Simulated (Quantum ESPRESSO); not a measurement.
# NaI (Fm-3m): thermal conductivity from displaced supercells, part 4 of 5

Aim: the lattice thermal conductivity of NaI, from forces on displaced supercells.

What experiment has found for this phase:
- thermal conductivity 1.8 W/m/K near room temperature (given in “Combining the AFLOW GIBBS and Elastic Libraries to efficiently and robustly screen thermo-mechanical properties of solids”, 2017, arXiv:1611.05714)
- thermal conductivity 1.8 W/m/K near room temperature (given in “Predicting the lattice thermal conductivity of solids by solving the Boltzmann transport equation: AFLOW - AAPL an automated, accurate and efficient framework”, 2017, arXiv:1611.05481)

Quantum ESPRESSO 7.5; DFT PBE, scalar-relativistic, plane waves, GBRV ultrasoft pseudopotentials.

So far. Step 3 (Finding the static equilibrium): After the last step pw.x solved the final cell once more on a basis chosen for it, which moves the energy without moving the atoms. Step 4 (Ground state at this cell): On a basis chosen for the relaxed cell the pressure is -0.001 GPa, small enough for phonons. The relaxed cell has a = 6.534 Å (conventional setting).

## Step 5: Born charges and dielectric tensor

In a polar crystal the Born charges and ε∞ give the long-range dipole term that a finite supercell misses. They are those of this k-mesh and were not tested on a denser one; where the gap is small they converge slowly, and the LO modes with them.

ph.in

```
phonons
&inputph
   prefix = 'x'
   outdir = './tmp'
   fildyn = 'x.dyn'
   tr2_ph = 1.0d-18
   epsil = .true.
/
0.000000000 0.000000000 0.000000000
```

scf.in

```
&control
   calculation = 'scf'
   prefix = 'x'
   outdir = './tmp'
   pseudo_dir = './pseudo'
   tprnfor = .true.
   tstress = .true.
/
&system
   ibrav = 0
   nat = 2
   ntyp = 2
   ecutwfc = 45.0
   ecutrho = 270.0
   occupations = 'fixed'
   nbnd = 10
/
&electrons
   conv_thr = 1.0d-12
   mixing_beta = 0.7
   electron_maxstep = 100
/
ATOMIC_SPECIES
 Na     22.9898  Na.upf
 I     126.9045  I.upf
CELL_PARAMETERS angstrom
     0.000000000    3.267014667    3.267014667
     3.267014667    0.000000000    3.267014667
     3.267014667    3.267014667    0.000000000
ATOMIC_POSITIONS crystal
 Na     0.000000000   0.000000000   0.000000000
 I      0.500000000   0.500000000   0.500000000
K_POINTS automatic
 8 8 8 0 0 0
```

Started as:

```sh
$ OMP_NUM_THREADS=1 mpirun -n 8 ph.x -nk 8 -in ph.in > ph.out
```

Log:

```text
[banner, memory and clock lines left out]
Program PHONON v.7.5

     ./tmp/x.save/

     IMPORTANT: XC functional enforced from input :
     Exchange-correlation= PBE
                           (   1   4   3   4   0   0   0)
     Any further DFT definition will be discarded
     Please, verify this is what you really want

     G-vector sticks info

     Check: negative core charge=   -0.000002
     Reading collected, re-writing distributed wavefunctions in ./tmp/

     Number and degeneracy of irreps per q-point
       N         xq(1)         xq(2)         xq(3)   N irreps
       1   0.000000000   0.000000000   0.000000000       2
        3   3

     Calculation of q =    0.0000000   0.0000000   0.0000000

     phonons

     bravais-lattice index     =            0
     lattice parameter (alat)  =       8.7310  a.u.
     unit-cell volume          =     470.6303 (a.u.)^3
     number of atoms/cell      =            2
     number of atomic types    =            2
     kinetic-energy cut-off    =      45.0000  Ry
     charge density cut-off    =     270.0000  Ry
     convergence threshold     =      1.0E-18
     beta                      =       0.7000
     number of iterations used =            4
     Exchange-correlation= PBE
                           (   1   4   3   4   0   0   0)

     celldm(1)=    8.73102  celldm(2)=    0.00000  celldm(3)=    0.00000
     celldm(4)=    0.00000  celldm(5)=    0.00000  celldm(6)=    0.00000

     crystal axes: (cart. coord. in units of alat)
               a(1) = (  0.0000  0.7071  0.7071 )
               a(2) = (  0.7071  0.0000  0.7071 )
               a(3) = (  0.7071  0.7071  0.0000 )

     reciprocal axes: (cart. coord. in units 2 pi/alat)
               b(1) = ( -0.7071  0.7071  0.7071 )
               b(2) = (  0.7071 -0.7071  0.7071 )
               b(3) = (  0.7071  0.7071 -0.7071 )

     Atoms inside the unit cell:

     Cartesian axes

     site n.  atom      mass           positions (alat units)
        1  Na     22.9898   tau(    1) = (    0.00000    0.00000    0.00000  )
        2  I     126.9045   tau(    2) = (    0.70711    0.70711    0.70711  )

     Computing dynamical matrix for
                    q = (   0.0000000   0.0000000   0.0000000 )

     49 Sym.Ops. (with q -> -q+G )

     G cutoff =  521.3555  (  35149 G-vectors)     FFT grid: ( 45, 45, 45)
     G cutoff =  347.5703  (  19195 G-vectors)  smooth grid: ( 40, 40, 40)
     number of k points=    29
                       cart. coord. in units 2pi/alat
        k(    1) = (   0.0000000   0.0000000   0.0000000), wk =   0.0039062
        k(    2) = (   0.0883883   0.0883883  -0.0883883), wk =   0.0312500
        k(    3) = (   0.1767767   0.1767767  -0.1767767), wk =   0.0312500
        k(    4) = (   0.2651650   0.2651650  -0.2651650), wk =   0.0312500
        k(    5) = (  -0.3535534  -0.3535534   0.3535534), wk =   0.0156250
        k(    6) = (   0.1767767   0.0000000   0.0000000), wk =   0.0234375
        k(    7) = (   0.2651650   0.0883883  -0.0883883), wk =   0.0937500
        k(    8) = (   0.3535534   0.1767767  -0.1767767), wk =   0.0937500
        k(    9) = (  -0.2651650  -0.4419417   0.4419417), wk =   0.0937500
        k(   10) = (  -0.1767767  -0.3535534   0.3535534), wk =   0.0937500
        k(   11) = (  -0.0883883  -0.2651650   0.2651650), wk =   0.0937500
        k(   12) = (   0.0000000  -0.1767767   0.1767767), wk =   0.0468750
        k(   13) = (   0.3535534   0.0000000   0.0000000), wk =   0.0234375
        k(   14) = (   0.4419417   0.0883883  -0.0883883), wk =   0.0937500
        k(   15) = (  -0.1767767  -0.5303301   0.5303301), wk =   0.0937500
        k(   16) = (  -0.0883883  -0.4419417   0.4419417), wk =   0.0937500
[...]
k(   22) = (   0.3535534   0.1767767   0.0000000), wk =   0.0937500
        k(   23) = (  -0.2651650  -0.4419417   0.6187184), wk =   0.1875000
        k(   24) = (  -0.1767767  -0.3535534   0.5303301), wk =   0.0937500
        k(   25) = (  -0.1767767  -0.5303301   0.7071068), wk =   0.0937500
        k(   26) = (  -0.0883883  -0.4419417   0.6187184), wk =   0.1875000
        k(   27) = (   0.0000000  -0.3535534   0.5303301), wk =   0.0937500
        k(   28) = (  -0.7071068   0.1767767  -0.0000000), wk =   0.0468750
        k(   29) = (  -0.7071068   0.3535534   0.0000000), wk =   0.0234375

     PseudoPot. # 1 for Na read from file:
     ./pseudo/Na.upf
     Pseudo is Ultrasoft, Zval =  9.0
     Using radial grid of  819 points,  5 beta functions with:
                l(1) =   0
                l(2) =   0
                l(3) =   1
                l(4) =   1
                l(5) =   2
     Q(r) pseudized with  8 coefficients,  rinner =    1.250   1.250   1.250
                                                       1.250   1.250

     PseudoPot. # 2 for I  read from file:
     ./pseudo/I.upf
     Pseudo is Ultrasoft + core correction, Zval =  7.0
     Using radial grid of  893 points,  6 beta functions with:
                l(1) =   0
                l(2) =   0
                l(3) =   1
                l(4) =   1
                l(5) =   2
                l(6) =   2
     Q(r) pseudized with  8 coefficients,  rinner =    1.500   1.500   1.500
                                                       1.500   1.500

     Mode symmetry, O_h (m-3m)  point group:

     Electric field:
     Dielectric constant
     Born effective charges as d Force / d E

     Atomic displacements:
     There are    2 irreducible representations

     Representation     1      3 modes -  To be done

     Representation     2      3 modes -  To be done

     Alpha used in Ewald sum =   2.7000

     Electric Fields Calculation

      thresh= 1.000E-02 alpha_mix =  0.700 |ddv_scf|^2 =  2.245E-07

      thresh= 4.738E-05 alpha_mix =  0.700 |ddv_scf|^2 =  2.148E-08

      thresh= 1.466E-05 alpha_mix =  0.700 |ddv_scf|^2 =  1.437E-09

      thresh= 3.790E-06 alpha_mix =  0.700 |ddv_scf|^2 =  2.029E-12

      thresh= 1.425E-07 alpha_mix =  0.700 |ddv_scf|^2 =  9.394E-15

      thresh= 9.692E-09 alpha_mix =  0.700 |ddv_scf|^2 =  3.385E-16

      thresh= 1.840E-09 alpha_mix =  0.700 |ddv_scf|^2 =  4.408E-18

      thresh= 2.099E-10 alpha_mix =  0.700 |ddv_scf|^2 =  4.863E-20

     End of electric fields calculation

          Dielectric constant in cartesian axis

          (       3.336765294       0.000000000       0.000000000 )
          (       0.000000000       3.336765294       0.000000000 )
          (       0.000000000       0.000000000       3.336765294 )

          Effective charges (d Force / dE) in cartesian axis without acoustic sum rule applied (asr)

           atom    1  Na    Mean Z*:        1.21160
      Ex  (        1.21160        0.00000        0.00000 )
      Ey  (        0.00000        1.21160        0.00000 )
      Ez  (        0.00000        0.00000        1.21160 )
           atom    2  I     Mean Z*:       -1.21315
      Ex  (       -1.21315       -0.00000       -0.00000 )
      Ey  (       -0.00000       -1.21315       -0.00000 )
      Ez  (       -0.00000       -0.00000       -1.21315 )

          Effective charges Sum: Mean:       -0.00155
             -0.00155        0.00000       -0.00000
              0.00000       -0.00155       -0.00000
              0.00000       -0.00000       -0.00155

          Effective charges (d Force / dE) in cartesian axis with asr applied:
           atom    1  Na    Mean Z*:        1.21237
      E*x (        1.21237        0.00000        0.00000 )
      E*y (        0.00000        1.21237        0.00000 )
      E*z (        0.00000        0.00000        1.21237 )
           atom    2  I     Mean Z*:       -1.21237
      E*x (       -1.21237       -0.00000       -0.00000 )
      E*y (       -0.00000       -1.21237       -0.00000 )
      E*z (       -0.00000       -0.00000       -1.21237 )

     Representation #   1 modes #   1   2   3

     Self-consistent Calculation

      thresh= 1.000E-02 alpha_mix =  0.700 |ddv_scf|^2 =  5.312E-08

      thresh= 2.305E-05 alpha_mix =  0.700 |ddv_scf|^2 =  3.370E-09

      thresh= 5.805E-06 alpha_mix =  0.700 |ddv_scf|^2 =  2.566E-10

      thresh= 1.602E-06 alpha_mix =  0.700 |ddv_scf|^2 =  3.590E-12

      thresh= 1.895E-07 alpha_mix =  0.700 |ddv_scf|^2 =  2.031E-14

      thresh= 1.425E-08 alpha_mix =  0.700 |ddv_scf|^2 =  1.748E-16

      thresh= 1.322E-09 alpha_mix =  0.700 |ddv_scf|^2 =  1.182E-17

      thresh= 3.439E-10 alpha_mix =  0.700 |ddv_scf|^2 =  6.444E-20

     End of self-consistent calculation

     Convergence has been achieved

     Representation #   2 modes #   4   5   6

     Self-consistent Calculation

      thresh= 1.000E-02 alpha_mix =  0.700 |ddv_scf|^2 =  6.775E-07

      thresh= 8.231E-05 alpha_mix =  0.700 |ddv_scf|^2 =  1.321E-08

      thresh= 1.149E-05 alpha_mix =  0.700 |ddv_scf|^2 =  9.421E-10

      thresh= 3.069E-06 alpha_mix =  0.700 |ddv_scf|^2 =  6.293E-11

      thresh= 7.933E-07 alpha_mix =  0.700 |ddv_scf|^2 =  4.614E-13

      thresh= 6.792E-08 alpha_mix =  0.700 |ddv_scf|^2 =  1.104E-15

      thresh= 3.323E-09 alpha_mix =  0.700 |ddv_scf|^2 =  1.213E-16

      thresh= 1.101E-09 alpha_mix =  0.700 |ddv_scf|^2 =  6.109E-19

     End of self-consistent calculation

     Convergence has been achieved

     Number of q in the star =    1
     List of q in the star:
          1   0.000000000   0.000000000   0.000000000

          Dielectric constant in cartesian axis

          (       3.336765294       0.000000000       0.000000000 )
          (       0.000000000       3.336765294       0.000000000 )
          (       0.000000000       0.000000000       3.336765294 )

          Effective charges (d Force / dE) in cartesian axis without acoustic sum rule applied (asr)

           atom    1  Na    Mean Z*:        1.21160
      Ex  (        1.21160        0.00000        0.00000 )
      Ey  (        0.00000        1.21160        0.00000 )
      Ez  (        0.00000        0.00000        1.21160 )
           atom    2  I     Mean Z*:       -1.21315
      Ex  (       -1.21315       -0.00000       -0.00000 )
      Ey  (       -0.00000       -1.21315       -0.00000 )
      Ez  (       -0.00000       -0.00000       -1.21315 )

          Effective charges Sum: Mean:       -0.00155
             -0.00155        0.00000       -0.00000
              0.00000       -0.00155       -0.00000
              0.00000       -0.00000       -0.00155

          Effective charges (d Force / dE) in cartesian axis with asr applied:
           atom    1  Na    Mean Z*:        1.21237
      E*x (        1.21237        0.00000        0.00000 )
      E*y (        0.00000        1.21237        0.00000 )
      E*z (        0.00000        0.00000        1.21237 )
           atom    2  I     Mean Z*:       -1.21237
      E*x (       -1.21237       -0.00000       -0.00000 )
      E*y (       -0.00000       -1.21237       -0.00000 )
      E*z (       -0.00000       -0.00000       -1.21237 )

     Diagonalizing the dynamical matrix

     q = (    0.000000000   0.000000000   0.000000000 )

 **************************************************************************
     freq (    1) =       0.106968 [THz] =       3.568064 [cm-1]
     freq (    2) =       0.106968 [THz] =       3.568064 [cm-1]
     freq (    3) =       0.106968 [THz] =       3.568064 [cm-1]
     freq (    4) =       3.106582 [THz] =     103.624436 [cm-1]
     freq (    5) =       3.106582 [THz] =     103.624436 [cm-1]
     freq (    6) =       3.106582 [THz] =     103.624436 [cm-1]
 **************************************************************************

     Mode symmetry, O_h (m-3m)  point group:

     freq (   1-   3) =          3.6  [cm-1]   --> T_1u G_15  G_4- I
     freq (   4-   6) =        103.6  [cm-1]   --> T_1u G_15  G_4- I
```

Run time: 58 s. Hardware: 8 MPI ranks of Arm Neoverse V2, shared host; 7.7 min of CPU time.

This step gave:

- Γ frequencies: 3.57, 3.57, 3.57, 103.6, 103.6, 103.6 cm⁻¹ (negative: imaginary)
- Γ symmetry: T_1u G_15 G_4- I, T_1u G_15 G_4- I, T_1u G_15 G_4- I, T_1u G_15 G_4- I, T_1u G_15 G_4- I, T_1u G_15 G_4- I

ε∞:

```
3.34 0.00 0.00
0.00 3.34 0.00
0.00 0.00 3.34
```

Born charge (rows field, columns displacement), before the sum rule (e), principal values of the symmetric part by kind of site:

| atom | atoms with these values | low | middle | high | mean |
| --- | --- | --- | --- | --- | --- |
| Na1 | 1 | 1.21 | 1.21 | 1.21 | 1.21 |
| I2 | 1 | -1.21 | -1.21 | -1.21 | -1.21 |

In full for I2:

```
-1.21  0.00  0.00
 0.00 -1.21  0.00
 0.00  0.00 -1.21
```

The Born charges sum to zero within 0.0015 e; the rest is removed before use. Acoustic frequencies in this log differ from zero by the error of the sum rule, which ph.x does not impose.

[end of part 4 of 5]

[Logs are printed without paths, hosts, clocks, repeated set-up lines and the standing remarks that a program may print on its own settings, such as how far it seeks lower states.]

[Hosts, paths, dates, database ids (printed as entryN), source tags and the programs' standing remarks are cut or masked in the printed files.]

[A step with changed settings may run another functional than the one named; its input shows which.]

[Of the runs on displaced cells, only some may be shown.]
